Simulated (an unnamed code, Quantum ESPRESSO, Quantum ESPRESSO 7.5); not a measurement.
# Charging Ti(0001), 4 layers

How does the Fermi level of Ti(0001), 4 layers move as charge is added against a counter-electrode?

Program: Quantum ESPRESSO 7.5. Level of theory: plane-wave DFT, PBE, GBRV ultrasoft pseudopotentials (geometry by the unnamed code with PAW datasets; geometry under PBE). Results are calculated unless marked as measured.

**What experiment says.**

“Anisotropic work function of elemental crystals” (2019, arxiv:1902.07811) quotes from earlier work for Ti (polycrystalline sample, no single face): work function, loosely compared (polycrystalline sample, no single face) 4.33 eV.

### Step 1. Set-up

The cell holds 4 atoms: 4 Ti. Its edges and angles: a = 2.950 Å, b = 2.950 Å, c = 22.027 Å, α = 90.0°, β = 90.0°, γ = 60.0°. It derives from Ti. Vacuum lies along c.

### Step 2. Relaxation with the unnamed code

A relaxation in the unnamed code fixes the structure of this slab for the runs on it.

input.yaml

```yaml
crystal:
  lattice:
    - [2.95, 0.0, 0.0]
    - [1.475, 2.5547749412, 0.0]
    - [0.0, 0.0, 22.0269]
  atoms:
    - { symbol: Ti, position: [0.6666666667, 0.6666666667, 0.3404927611] }
    - { symbol: Ti, position: [0.0, 0.0, 0.4468309204] }
    - { symbol: Ti, position: [0.6666666667, 0.6666666667, 0.5531690796] }
    - { symbol: Ti, position: [0.0, 0.0, 0.6595072389] }
kpoints:
  mp_grid: { grid: [12, 12, 1] }
hamiltonian:
  xc: pbe
scf:
  occupations: { method: fermi_dirac, width: 0.1 }
  convergence: { dr2_threshold: 1.0e-08 }
efield:
  axis: 3
  dipole_correction: true
  ramp_position: 0.97
  ramp_width: 0.04
relax:
  f_tol: 0.01
  constraints: [{ sites: [0, 1] }]
output:
  write_potential: true
  write_density: true
  volumetric_format: npy
```

On the command line:

```bash
dft run input.yaml --threads 4 --pin off --max-ram 8192MiB --backend cpu --events-out ev --progress --plain --runs-dir out
```

Numbers of over 12 decimals in the logs are rounded to 6 here.

The program printed:

```text
Engine: dft, aarch64-unknown-linux-gnu
Pseudopotentials: kind: paw
Pseudopotential: Ti, paw, valence charge 12, recommended cutoff 420 eV (normal), Ti.paw
Functional definition: PBE
  parameter kappa = 0.804
  parameter beta = 0.066725
  exchange = pbe_x(kappa = kappa, mu = beta*pi^2/3)
  correlation = pbe_c(beta = beta)
Crystal: 4 atoms, lattice volume = 166.008 Å³
Basis set: ecut = 420 eV, 3169 PW (Γ), exchange–correlation on 40×40×300 points (8 copies of the dense FFT grid, shifted against one another)
Bands: 29, of which v1, the nominal top of the filled ones, is band 24 counted from 1 (23 counted from 0)
Symmetry: 6 space group operations
k-points: 19 of 144 (time reversal used)
Non-local potential: Ti, projectors of the file, l = 0: 3, l = 1: 2, l = 2: 3, l = 3: 1
PAW form: soft (Blöchl's): semilocal exchange-correlation on the pseudo side does not see the compensation charge
PAW one-centre angular grid: Ti, 590 points (default); XC on 64 Gauss nodes
Initial density: superposition of atomic densities (neutral atoms: chi_scale 0, normalization atom), corrected by the library's trained network
Initial wavefunctions: pseudopotential atomic-orbital guess
Functional: x = pbe(κ = 0.804, μ = 0.219515), c = pbe(β = 0.066725)
SCF iter   1: F=—  HF=-9996.828570 eV  |F-HF|=—  |Δ(HF+E_count)|=         —  Δρ=6.71e-3  dr2=4.31e-1  ethr=1.77e-3  p=-0.002 e·Å  D=-2.16e-3 V/Å  ΔV_dip=0.05 eV  dr2_dipole=1.93e-2  V_vac-E_F(+/−)=4.12/4.07 eV  ⟨swp⟩=6.3  Hψ=5477  notcnv=0
efield: sawtooth ramp at fractional position 0.9700 (set: `efield.ramp_position`, or a place that a band, a saddle search or an elastic batch's reference lends), width 0.0400; the density the first Hamiltonian is built on has a dipole p = -0.002 e·Å; the dipole correction subtracts the counter field D = -2.16e-3 V/Å, which shifts the + side's vacuum level by +0.05 eV against the − side's; the planar-averaged density in the ramp window peaks in size at 1.4e-4 e/Å³
automatic band count: the SCF goes on with 34 bands, as 29 were too few: the levels above may hold too much charge
preconditioner: auto → LDOS  [metal: Δε(μ)=0.032 eV  Ē_g=2.762 eV  σ=0.100 eV  W_gap=0.08  n_scr=14 (ndim 8)  ℏωp=11.5 eV  f_vac=0.493  D(μ)=8.40/eV (n_scr^D=98)  β→1.0]
SCF iter   2: F=—  HF=-9996.820789 eV  |F-HF|=—  |Δ(HF+E_count)|=   7.78e-3  Δρ=2.33e-3  dr2=2.15e-2  ethr=8.97e-4  p=-0.000 e·Å  D=-2.66e-4 V/Å  ΔV_dip=0.01 eV  dr2_dipole=7.14e-6  V_vac-E_F(+/−)=4.36/4.36 eV  ⟨swp⟩=1.9  Hψ=853  notcnv=0
SCF iter   3: F=—  HF=-9996.820355 eV  |F-HF|=—  |Δ(HF+E_count)|=   4.34e-4  Δρ=7.65e-4  dr2=2.92e-3  ethr=4.47e-5  p=-0.000 e·Å  D=-1.97e-4 V/Å  ΔV_dip=0.00 eV  dr2_dipole=1.33e-4  V_vac-E_F(+/−)=4.36/4.36 eV  ⟨swp⟩=2.0  Hψ=795  notcnv=0
SCF iter   4: F=—  HF=-9996.820213 eV  |F-HF|=—  |Δ(HF+E_count)|=   1.42e-4  Δρ=2.07e-4  dr2=9.17e-5  ethr=6.09e-6  p=-0.000 e·Å  D=-9.06e-5 V/Å  ΔV_dip=0.00 eV  dr2_dipole=3.65e-6  V_vac-E_F(+/−)=4.39/4.39 eV  ⟨swp⟩=2.0  Hψ=801  notcnv=0
SCF iter   5: F=—  HF=-9996.820321 eV  |F-HF|=—  |Δ(HF+E_count)|=   1.08e-4  Δρ=1.10e-4  dr2=4.58e-5  ethr=1.91e-7  p=-0.000 e·Å  D=-2.00e-5 V/Å  ΔV_dip=0.00 eV  dr2_dipole=1.94e-7  V_vac-E_F(+/−)=4.40/4.40 eV  ⟨swp⟩=3.2  Hψ=1243  notcnv=0
SCF iter   6: F=—  HF=-9996.820321 eV  |F-HF|=—  |Δ(HF+E_count)|=   2.97e-7  Δρ=4.10e-5  dr2=6.91e-6  ethr=9.55e-8  p=-0.000 e·Å  D=-3.70e-6 V/Å  ΔV_dip=0.00 eV  dr2_dipole=1.56e-8  V_vac-E_F(+/−)=4.40/4.40 eV  ⟨swp⟩=2.1  Hψ=808  notcnv=0
SCF iter   7: F=—  HF=-9996.820327 eV  |F-HF|=—  |Δ(HF+E_count)|=   5.99e-6  Δρ=1.16e-5  dr2=3.95e-7  ethr=1.44e-8  p=0.000 e·Å  D=3.52e-6 V/Å  ΔV_dip=-0.00 eV  dr2_dipole=1.64e-8  V_vac-E_F(+/−)=4.41/4.41 eV  ⟨swp⟩=1.7  Hψ=689  notcnv=0
SCF iter   8: F=—  HF=-9996.820327 eV  |F-HF|=—  |Δ(HF+E_count)|=   3.38e-7  Δρ=5.11e-6  dr2=7.36e-8  ethr=8.24e-10  p=0.000 e·Å  D=5.06e-6 V/Å  ΔV_dip=-0.00 eV  dr2_dipole=1.48e-10  V_vac-E_F(+/−)=4.41/4.41 eV  ⟨swp⟩=2.2  Hψ=907  notcnv=0
SCF iter   9: F=-9996.820327 eV  HF=-9996.820327 eV  |F-HF|=8.48e-10  |Δ(HF+E_count)|=   1.09e-8  Δρ=1.46e-6  dr2=3.56e-9  ethr=2.08e-11  p=0.000 e·Å  D=4.37e-6 V/Å  ΔV_dip=-0.00 eV  dr2_dipole=4.12e-11  V_vac-E_F(+/−)=4.41/4.41 eV  ⟨swp⟩=7.7  Hψ=4085  notcnv=0
SCF 1 converged in 9 iterations: F = -9996.820327 eV  dr2 = 3.56e-9
  greatest PAW one-centre occupation: 0.999 electrons in one spin orbital (limit 2), on the Ti atom at site 1 (counted from 0), in its partial waves of l = 0
relax step   1: F+E_penalty+E_count = -9996.82032750 eV  Δ(F+E_penalty+E_count) = +0.000e0 eV  max|allowed force component| = 6.136e-1 eV/Å  Δτ_max = 0.0000 Å  (9 SCF iters, accepted)
Bands: 34, of which v1, the nominal top of the filled ones, is band 24 counted from 1 (23 counted from 0)
Initial density: handed on by an earlier stage of this run
Initial wavefunctions: those handed on with the density
SCF iter   1: F=—  HF=-9997.020280 eV  |F-HF|=—  |Δ(HF+E_count)|=         —  Δρ=1.64e-2  dr2=3.21e0  ethr=3.10e-3  p=0.000 e·Å  D=4.38e-6 V/Å  ΔV_dip=-0.00 eV  dr2_dipole=2.32e-1  V_vac-E_F(+/−)=4.45/4.45 eV  ⟨swp⟩=4.7  Hψ=1832  notcnv=0
efield: sawtooth ramp at fractional position 0.9700 (set: `efield.ramp_position`, or a place that a band, a saddle search or an elastic batch's reference lends), width 0.0400; the density the first Hamiltonian is built on has a dipole p = 0.000 e·Å; the dipole correction subtracts the counter field D = 4.38e-6 V/Å, which shifts the + side's vacuum level by -0.00 eV against the − side's; the planar-averaged density in the ramp window peaks in size at 1.3e-5 e/Å³
preconditioner: auto → LDOS  [metal: Δε(μ)=0.006 eV  Ē_g=2.864 eV  σ=0.100 eV  W_gap=0.02  n_scr=14 (ndim 8)  ℏωp=11.5 eV  f_vac=0.505  D(μ)=7.32/eV (n_scr^D=72)  β→1.0]
SCF iter   2: F=—  HF=-9996.896615 eV  |F-HF|=—  |Δ(HF+E_count)|=   1.24e-1  Δρ=7.49e-3  dr2=4.66e-1  ethr=3.10e-3  p=0.018 e·Å  D=1.99e-2 V/Å  ΔV_dip=-0.44 eV  dr2_dipole=9.08e-2  V_vac-E_F(+/−)=3.99/4.43 eV  ⟨swp⟩=2.1  Hψ=1125  notcnv=0
SCF iter   3: F=—  HF=-9996.865097 eV  |F-HF|=—  |Δ(HF+E_count)|=   3.15e-2  Δρ=2.66e-3  dr2=6.54e-2  ethr=9.71e-4  p=0.007 e·Å  D=7.97e-3 V/Å  ΔV_dip=-0.18 eV  dr2_dipole=1.29e-2  V_vac-E_F(+/−)=4.26/4.43 eV  ⟨swp⟩=2.1  Hψ=997  notcnv=0
SCF iter   4: F=—  HF=-9996.859763 eV  |F-HF|=—  |Δ(HF+E_count)|=   5.33e-3  Δρ=1.09e-3  dr2=8.14e-3  ethr=1.36e-4  p=0.007 e·Å  D=7.68e-3 V/Å  ΔV_dip=-0.17 eV  dr2_dipole=2.58e-3  V_vac-E_F(+/−)=4.26/4.43 eV  ⟨swp⟩=2.1  Hψ=996  notcnv=0
[...]
SCF iter   4: F=—  HF=-9996.876333 eV  |F-HF|=—  |Δ(HF+E_count)|=   5.27e-4  Δρ=2.37e-4  dr2=2.13e-4  ethr=1.55e-5  p=0.001 e·Å  D=1.52e-3 V/Å  ΔV_dip=-0.03 eV  dr2_dipole=5.86e-5  V_vac-E_F(+/−)=4.39/4.43 eV  ⟨swp⟩=2.0  Hψ=787  notcnv=0
SCF iter   5: F=—  HF=-9996.876354 eV  |F-HF|=—  |Δ(HF+E_count)|=   2.14e-5  Δρ=9.38e-5  dr2=4.14e-5  ethr=4.43e-7  p=0.002 e·Å  D=1.79e-3 V/Å  ΔV_dip=-0.04 eV  dr2_dipole=6.85e-6  V_vac-E_F(+/−)=4.39/4.43 eV  ⟨swp⟩=2.1  Hψ=879  notcnv=0
SCF iter   6: F=—  HF=-9996.876379 eV  |F-HF|=—  |Δ(HF+E_count)|=   2.45e-5  Δρ=4.05e-5  dr2=9.45e-6  ethr=8.63e-8  p=0.002 e·Å  D=2.00e-3 V/Å  ΔV_dip=-0.04 eV  dr2_dipole=7.83e-7  V_vac-E_F(+/−)=4.38/4.42 eV  ⟨swp⟩=2.1  Hψ=838  notcnv=0
SCF iter   7: F=—  HF=-9996.876384 eV  |F-HF|=—  |Δ(HF+E_count)|=   5.70e-6  Δρ=1.54e-5  dr2=1.15e-6  ethr=1.97e-8  p=0.002 e·Å  D=2.13e-3 V/Å  ΔV_dip=-0.05 eV  dr2_dipole=1.79e-7  V_vac-E_F(+/−)=4.38/4.42 eV  ⟨swp⟩=2.0  Hψ=781  notcnv=0
SCF iter   8: F=—  HF=-9996.876385 eV  |F-HF|=—  |Δ(HF+E_count)|=   1.95e-7  Δρ=5.82e-6  dr2=2.53e-7  ethr=2.40e-9  p=0.002 e·Å  D=2.22e-3 V/Å  ΔV_dip=-0.05 eV  dr2_dipole=1.86e-8  V_vac-E_F(+/−)=4.37/4.42 eV  ⟨swp⟩=2.2  Hψ=848  notcnv=0
SCF iter   9: F=—  HF=-9996.876385 eV  |F-HF|=—  |Δ(HF+E_count)|=   1.01e-8  Δρ=1.86e-6  dr2=1.00e-8  ethr=5.28e-10  p=0.002 e·Å  D=2.26e-3 V/Å  ΔV_dip=-0.05 eV  dr2_dipole=1.99e-11  V_vac-E_F(+/−)=4.37/4.42 eV  ⟨swp⟩=2.3  Hψ=837  notcnv=0
SCF iter  10: F=-9996.876385 eV  HF=-9996.876385 eV  |F-HF|=3.34e-9  |Δ(HF+E_count)|=   2.58e-9  Δρ=9.91e-7  dr2=4.28e-9  ethr=2.08e-11  p=0.002 e·Å  D=2.28e-3 V/Å  ΔV_dip=-0.05 eV  dr2_dipole=2.75e-10  V_vac-E_F(+/−)=4.37/4.42 eV  ⟨swp⟩=9.4  Hψ=3747  notcnv=0
SCF 3 converged in 10 iterations: F = -9996.876385 eV  dr2 = 4.28e-9
  greatest PAW one-centre occupation: 0.999 electrons in one spin orbital (limit 2), on the Ti atom at site 2 (counted from 0), in its partial waves of l = 0
relax step   3: F+E_penalty+E_count = -9996.87638468 eV  Δ(F+E_penalty+E_count) = -1.674e-2 eV  max|allowed force component| = 1.190e-2 eV/Å  Δτ_max = 0.0899 Å  (10 SCF iters, accepted)
[...]
relax step   4: F+E_penalty+E_count = -9996.87644855 eV  Δ(F+E_penalty+E_count) = -6.387e-5 eV  max|allowed force component| = 1.063e-2 eV/Å  Δτ_max = 0.0127 Å  (8 SCF iters, accepted)
SCF iter   1: F=—  HF=-9996.876530 eV  |F-HF|=—  |Δ(HF+E_count)|=         —  Δρ=5.96e-4  dr2=7.19e-3  ethr=1.36e-4  p=0.002 e·Å  D=2.27e-3 V/Å  ΔV_dip=-0.05 eV  dr2_dipole=1.79e-3  V_vac-E_F(+/−)=4.37/4.42 eV  ⟨swp⟩=1.2  Hψ=956  notcnv=0
efield: sawtooth ramp at fractional position 0.9700 (set: `efield.ramp_position`, or a place that a band, a saddle search or an elastic batch's reference lends), width 0.0400; the density the first Hamiltonian is built on has a dipole p = 0.002 e·Å; the dipole correction subtracts the counter field D = 2.27e-3 V/Å, which shifts the + side's vacuum level by -0.05 eV against the − side's; the planar-averaged density in the ramp window peaks in size at 8.6e-6 e/Å³
preconditioner: auto → LDOS  [metal: Δε(μ)=0.011 eV  Ē_g=2.805 eV  σ=0.100 eV  W_gap=0.03  n_scr=14 (ndim 8)  ℏωp=11.5 eV  f_vac=0.497  D(μ)=7.84/eV (n_scr^D=86)  β→1.0]
SCF iter   2: F=—  HF=-9996.876434 eV  |F-HF|=—  |Δ(HF+E_count)|=   9.65e-5  Δρ=1.69e-4  dr2=1.90e-4  ethr=1.50e-5  p=0.002 e·Å  D=2.12e-3 V/Å  ΔV_dip=-0.05 eV  dr2_dipole=5.39e-6  V_vac-E_F(+/−)=4.38/4.42 eV  ⟨swp⟩=1.0  Hψ=798  notcnv=0
SCF iter   3: F=—  HF=-9996.876439 eV  |F-HF|=—  |Δ(HF+E_count)|=   5.26e-6  Δρ=6.58e-5  dr2=2.93e-5  ethr=3.96e-7  p=0.002 e·Å  D=2.22e-3 V/Å  ΔV_dip=-0.05 eV  dr2_dipole=5.02e-6  V_vac-E_F(+/−)=4.37/4.42 eV  ⟨swp⟩=1.8  Hψ=675  notcnv=0
SCF iter   4: F=—  HF=-9996.876469 eV  |F-HF|=—  |Δ(HF+E_count)|=   3.00e-5  Δρ=8.86e-6  dr2=9.27e-7  ethr=6.10e-8  p=0.002 e·Å  D=2.24e-3 V/Å  ΔV_dip=-0.05 eV  dr2_dipole=2.27e-7  V_vac-E_F(+/−)=4.37/4.42 eV  ⟨swp⟩=2.0  Hψ=785  notcnv=0
SCF iter   5: F=—  HF=-9996.876469 eV  |F-HF|=—  |Δ(HF+E_count)|=   1.39e-7  Δρ=4.21e-6  dr2=2.01e-7  ethr=1.93e-9  p=0.002 e·Å  D=2.26e-3 V/Å  ΔV_dip=-0.05 eV  dr2_dipole=5.01e-8  V_vac-E_F(+/−)=4.37/4.42 eV  ⟨swp⟩=1.9  Hψ=807  notcnv=0
SCF iter   6: F=-9996.876469 eV  HF=-9996.876469 eV  |F-HF|=3.07e-10  |Δ(HF+E_count)|=   6.09e-9  Δρ=1.29e-6  dr2=6.26e-9  ethr=2.08e-11  p=0.002 e·Å  D=2.28e-3 V/Å  ΔV_dip=-0.05 eV  dr2_dipole=5.62e-10  V_vac-E_F(+/−)=4.37/4.42 eV  ⟨swp⟩=9.1  Hψ=4408  notcnv=0
SCF 5 converged in 6 iterations: F = -9996.876469 eV  dr2 = 6.26e-9
relax step   5: F+E_penalty+E_count = -9996.87646912 eV  Δ(F+E_penalty+E_count) = -2.057e-5 eV  max|allowed force component| = 6.205e-4 eV/Å  Δτ_max = 0.0037 Å  (6 SCF iters, accepted)
NSCF: frozen V_eff on 19 k-points
the band table was solved once a step of the walk had ended and its energy, with any forces and stress, was formed, with the checks that follow a solve (2840 applications of the Hamiltonian). They found nothing against the state; the energy, forces and stress were not computed again (output.eigenvalues in the input reference)
WARN: The output density's exchange-correlation potential varies sharply where the density is thin. Do not read a vacuum level from v_tot or v_xc, or from such a field of the output density. On a cell that repeats whose density bears no net charge and no dipole along the vacuum's axis use v_es (v_loc + v_h of the components); under efield.dipole_correction with no amplitude use v_es + v_field, which holds any externa [...]
SCF converged after 6 iterations
Free energy (F): -9996.876469 eV
Harris-Foulkes:  -9996.876469 eV  (|F-HF|=3.07e-10)
Internal energy: -9996.623679 eV  (E = F + TS)
E sigma→0 (E₀):  -9996.750074 eV
Entropy (-TS):   -0.252790 eV (-63.198 meV/atom)
Fermi energy:    3.199733 eV
Dipole field:    D = 0.002312 V/Å  (p = 0.002121 e·Å, saw-weighted, corrected)
Work function:   Φ+ = 4.3728 eV   Φ− = 4.4238 eV
Levels:          The Fermi level and band energies are counted from a zero that moves with the ramp; work functions are not
--- Per-component energies (eV) ---
  E_band       = -1116.996764
  E_kinetic    = 1085.812840
  E_local      = -38475.723657  (includes V_loc(G=0)·N_el)
  E_nonlocal   = 34.284605
  E_hartree    = 18703.391791
  E_xc         = -386.999369
  E_vxc        = -483.849810  (∫ρ·V_xc dr)
  E_paw        = -4190.786099  (= ΣΔE_a)
  E_vpaw       = -684.275904  (= ΣTr[D̂ρ^β])
  E_aug_tail   = 0.000484  (compensation charges beyond the density's cutoff)
  E_efield     = 0.000002  (sawtooth field / dipole correction)
  E_vefield    = -0.022923  (∫n·V_field dr)
  E_ewald      = 13233.395724
  E_smearing   = -0.252790  (= −TS)
  E_closure    = 0.000000  (closes the sum)
  Σ components = -9996.876469   (vs F -9996.876469, Δ=0.00e0)
--- Forces (eV/Å), atoms counted from 1 ---
  atom   1  Ti    -0.00000000     0.00000000     0.60372325
  atom   2  Ti    -0.00000000    -0.00000000    -0.60434645
  atom   3  Ti     0.00000000     0.00000000     0.00003538
  atom   4  Ti     0.00000000    -0.00000000     0.00062054
  max |Σ_I F_I| component: 3.27e-5 eV/Å
--- Band table (eV; the first three rows and the last of 19) ---
  k-point 0: bands = [... 20 lower, 2.9654, 3.1916, 3.6279, 3.7153, 3.8437, 3.8437, 3.9164, 3.9164, ... 6 higher]
  k-point 1: bands = [... 20 lower, 2.9037, 3.1593, 3.4550, 3.5532, 3.7545, 3.8463, 3.9475, 4.0021, ... 6 higher]
  k-point 2: bands = [... 20 lower, 2.6616, 2.9288, 3.0617, 3.3657, 3.4713, 3.6373, 3.9139, 4.1517, ... 6 higher]
  k-point 18: bands = [... 20 lower, 2.0311, 2.4189, 2.5032, 3.1483, 3.1567, 3.2901, 3.3273, 3.4807, ... 6 higher]
--- Relaxed structure (5 steps of the walk, 5 accepted, 0 SCFs on fresh bases) ---
  F+E_penalty+E_count = -9996.87646912 eV   max|allowed force component| = 6.205e-4 eV/Å
  atoms:
    - { symbol: Ti, position: [0.666667, 0.666667, 0.340493] }
    - { symbol: Ti, position: [0.0, 0.0, 0.446831] }
    - { symbol: Ti, position: [0.666667, 0.666667, 0.555918] }
    - { symbol: Ti, position: [0, 0, 0.654281] }
```

Wall time 13 s (4 threads of Arm Neoverse V2, shared host); peak memory 0.46 GiB.

The steps of the relaxation:

```tsv
step	energy less that of the first step (eV)	largest force component (eV/Å)
1	0.0000	0.6136
2	-0.0393	0.4318
3	-0.0561	0.0119
4	-0.0561	0.0106
5	-0.0561	0.0006
```

Forces are held to the 6 operations that the run works with; a distortion that breaks them can't arise in this run.

The atoms that moved most (Å):

```tsv
atom	dx	dy	dz	length
Ti4	0.000	0.000	-0.115	0.115
Ti3	0.000	0.000	0.061	0.061
```

The relaxation lowers the energy by 14 meV an atom. Held were the atoms numbered 1 and 2; the forces quoted are those on the free ones.

This step gave:

```
free energy                     : -9996.8765 eV
energy at zero smearing         : -9996.7501 eV
smearing term TS                : 0.2528 eV
Fermi energy                    : 3.200 eV
symmetry operations             : 6
work function of the upper face : 4.373 eV
work function of the lower face : 4.424 eV
dipole along the normal         : 0.002121 e·Å
```

(Continued in part 2 of 6.)

[Logs are printed without paths, hosts, clocks, repeated set-up lines and the standing remarks that a program may print on its own settings, such as how far it seeks lower states.]

[Hosts, paths, dates, database ids (printed as entryN), source tags and the programs' standing remarks are cut or masked in the printed files.]

[Maps of the electrostatic potential energy from the unnamed code leave out the sawtooth potential of an applied field or a dipole correction, so their vacuum need not be flat; planar profiles and work functions include it.]
